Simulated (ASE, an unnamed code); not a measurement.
# Localised basis functions on CsF-terminated CsHgF3 nanocube (64 atoms), part 2 of 2

Aim: test how closely localised support functions follow the reference on CsF-terminated CsHgF3 nanocube (64 atoms), and at what cost. A setting counts as converged where the r.m.s. difference of forces stays under 1 % of the r.m.s. force.

unnamed code; Kohn-Sham DFT, PBE, PAW (set soft_2), plane waves.

The cell: 8 Hg, 36 F and 20 Cs. Beside vacuum, support functions can miss their usual error bounds without a warning. Spin–orbit coupling is left out.

So far. Step 2 (Plane-wave single point): Mean Löwdin charges: Cs +0.91, F -0.73, Hg +1.41 e (they miss 0.54 % of the electrons, so they add up to more than the cell's charge). The largest share in the top eV of filled states is F p (75 % of the projected weight), and in the lowest eV of empty states Cs s (74 % of the projected weight).

### Step 3. Local order (continued)

The surroundings of Cs64, which has 3 bonded neighbours where the commonest count for Cs is 5, nearest first, numbered as they follow in the input and with coordinates relative to it.

```
atom      x      y      z  distance (Å)  bonds  Löwdin charge (e)     Fx     Fy  Fz (eV/Å)
Cs64   0.00   0.00   0.00          0.00      3               0.95  -0.62  -0.60      -0.56
 F49  -2.32  -2.29   0.00          3.26      5              -0.75   0.40   0.48       0.87
 F53  -2.26  -0.03  -2.38          3.28      5              -0.74   0.36   1.44       0.37
 F61  -0.10  -2.31  -2.35          3.30      5              -0.75   1.57   0.42       0.36
Hg44  -2.30  -2.22  -2.30          3.94      6               1.41  -0.80  -1.02      -0.36
Cs62  -0.03  -4.47  -0.10          4.47      5               0.92  -0.69  -0.73      -0.57
Cs63   0.01   0.01  -4.58          4.58      5               0.92  -0.72  -0.64      -0.62
Cs54  -4.64   0.02  -0.08          4.64      5               0.92  -0.52  -0.63      -0.51
```

The column of bonds counts only the pairs F-Cs within 3.77 Å, F-Hg within 2.74 Å; other neighbours, such as metal atoms beside each other in a compound, aren't counted, and periodic images can show an atom twice.

### Step 4. Support functions medium

The cell is solved in localised support functions. Besides, the program derives a nominal cutoff of 631 eV for this run, against the reference's 420.

This step: Kohn-Sham DFT, PBE, PAW (set soft_2), localised support functions (medium) (unnamed code).

Input file input.yaml:

```yaml
crystal:
  lattice:
    - [21.14, 0.0, 0.0]
    - [0.0, 21.14, 0.0]
    - [0.0, 0.0, 21.14]
  atoms:
    [... the 64 atom lines of step 2 ...]
kpoints:
  mp_grid: { grid: [1, 1, 1] }
hamiltonian:
  xc: pbe
scf:
  occupations: { method: fixed }
  eigensolver: { kind: { support_functions: { accuracy: medium } } }
  mixing: { beta: 0.2 }
  max_iter: 150
output:
  forces: true
  eigenvalues: true
```

Launch:

```
$ dft run input.yaml --threads 32 --pin off --max-ram 143360MiB --backend cuda --events-out ev --progress --plain --runs-dir out
```

Numbers of over 12 decimals in the logs are rounded to 6 here.

Log:

```text
Warning: scf.eigensolver.kind.support_functions: disabling space-group detection — the functions' gradient is summed over unrotated k-points, so no spatial operation reduces the k-mesh or symmetrises the density; time reversal is kept, so that k and −k are solved as one point where they differ and the mesh holds both, and exact exchange and, on two spinor components, a DFT+U term hold to it where the run has them: [...]
Warning: basis.ecutwfc = 631 eV, auto-derived: no grid that the accuracy of the support functions lays serves the files at the lower one that their records recommend; a deck with other species or settings can derive another value
settings of this run that can trade accuracy for cost: scf.eigensolver.kind.support_functions [...]
[...]
GPU FFT provider: cuFFT
GPU libraries: cuBLAS 13.8.1, cuFFT 12.4.0, cuSOLVER 12.3.2
[...]
Crystal: 64 atoms, lattice volume = 9447.458 Å³
Basis set: ecut = 631 eV, 339883 PW (Γ), exchange–correlation on 360×360×360 points (8 copies of the dense FFT grid, shifted against one another)
Bands: 356, of which v1, the nominal top of the filled ones, is band 296 counted from 1 (295 counted from 0)
Symmetry: 1 space group operations
k-points: 1
[...]
GPU buffer pool allocated for 5832000 grid points (all kernels)
[...]
SCF iter   1: F=—  HF=-253107.131510 eV  |F-HF|=—  |Δ(HF+E_count)|=         —  Δρ=4.04e-2  dr2=1.75e2  ethr=1.00e-1
[...]
SCF iter  18: F=—  HF=-253056.036279 eV  |F-HF|=—  |Δ(HF+E_count)|=   1.33e-4  Δρ=5.68e-6  dr2=1.97e-6  ethr=6.20e-10
SCF iter  19: F=-253056.036277 eV  HF=-253056.036278 eV  |F-HF|=1.11e-6  |Δ(HF+E_count)|=   9.30e-7  Δρ=2.47e-6  dr2=4.48e-7  ethr=3.33e-10
SCF 1 converged in 19 iterations: F = -253056.039212 eV  dr2 = 4.48e-7
[...]
SCF converged after 19 iterations
Stability not checked: this state was not tested for a lower state beside it, because the mixer in use, unlike msr1, does not test its closes by its own steps (another_mixer; see scf.mixing.algorithm and scf.lower_state_search)
Free energy (F): -253056.039212 eV
[...]
Internal energy: -253056.039212 eV  (E = F + TS)
E sigma→0 (E₀):  -253056.039212 eV
Fermi energy:    -2.164566 eV
[...]
Σ components = -253056.039212   (vs F -253056.039212, Δ=0.00e0)
--- Forces (eV/Å), atoms counted from 1 ---
[... 64 lines of forces left out ...]
  max |Σ_I F_I| component: 1.41e-3 eV/Å
--- Band table (eV) ---
[... left out ...]
```

Wall time 9.6 s (1 × NVIDIA GB200 with 32 threads of Arm Neoverse V2, shared host); peak memory 4.5 GiB.

That memory is the host's; the program planned up to 11.2 GiB on the GPU.

The program notes that the band table was not solved further than the SCF left it and it switched symmetry off.

Keys that differ from the reference: support_functions.accuracy = "medium", scf.max_iter = 150 and scf.mixing.beta = 0.2.

Forces differ from the reference by 0.61 meV/Å r.m.s., 0.11 % of their size, well within a tolerance of 1 %; the energy by -4.8 meV/atom. It took 9.6 s and 19 cycles; the reference's time can't be set against it, since the two runs asked for unlike analyses.

### Step 5. Cost against change

Differences are against the plane-wave reference (Kohn-Sham DFT, PBE, PAW (set soft_2), plane waves), whose r.m.s. force component is 0.538 eV/Å. Energies are set beside the reference only for runs with its functional, potentials and electron count. Times are for 1 × NVIDIA GB200 with 32 threads of Arm Neoverse V2, shared host. The reference's time includes the DOS, which some other runs skip.

```
                     run  Δ force, r.m.s. (meV/Å)  share of r.m.s. force (%)  Δ energy (meV/atom)  Δ gap (eV)  cycles   time  host memory (GiB)  planned on the GPU (GiB)
               reference                        -                          -                    -           -      10  4.6 s                2.7                        12
support functions medium                    0.615                      0.114                -4.83     -6.0e-4      19  9.6 s                4.5                        11
```

### Step 6. Outcome

* free energy per atom: -3953.9958 eV/atom
* r.m.s. force component: 0.5381 eV/Å
* gap (highest filled to lowest empty level): 1.033 eV
* wall time of the 2 DFT runs: 14 s

**Reading.** Against plane waves at 420 eV, the forces differ by 0.61 meV/Å (0.11 %) with support functions medium. At 64 atoms the run with support functions medium takes roughly 2.1 times the time of plane waves (whose run also made extra analyses, so the like-for-like ratio is larger), in 19 SCF cycles against 10. In energy the support functions at preset levels lie below plane waves at 420 eV. Their grid holds more waves than that cutoff, so part of the difference is likely the reference's own basis error.

Between filled and empty levels lie 1.03 eV (at Γ alone); states at the surface or the caps may set this spacing. With the cutoffs above, 60 % of Cs atoms have 5, 58 % of F atoms have 4 and all Hg atoms have 6 bonded neighbours.

What to keep in mind: The geometry was built by rule, was displaced at random and isn't relaxed at this level: its force components are 0.54 eV/Å r.m.s.

[Logs are printed without paths, hosts, clocks, repeated set-up lines and the standing remarks that a program may print on its own settings, such as how far it seeks lower states.]

[Hosts, paths, dates, database ids (printed as entryN), source tags and the programs' standing remarks are cut or masked in the printed files.]
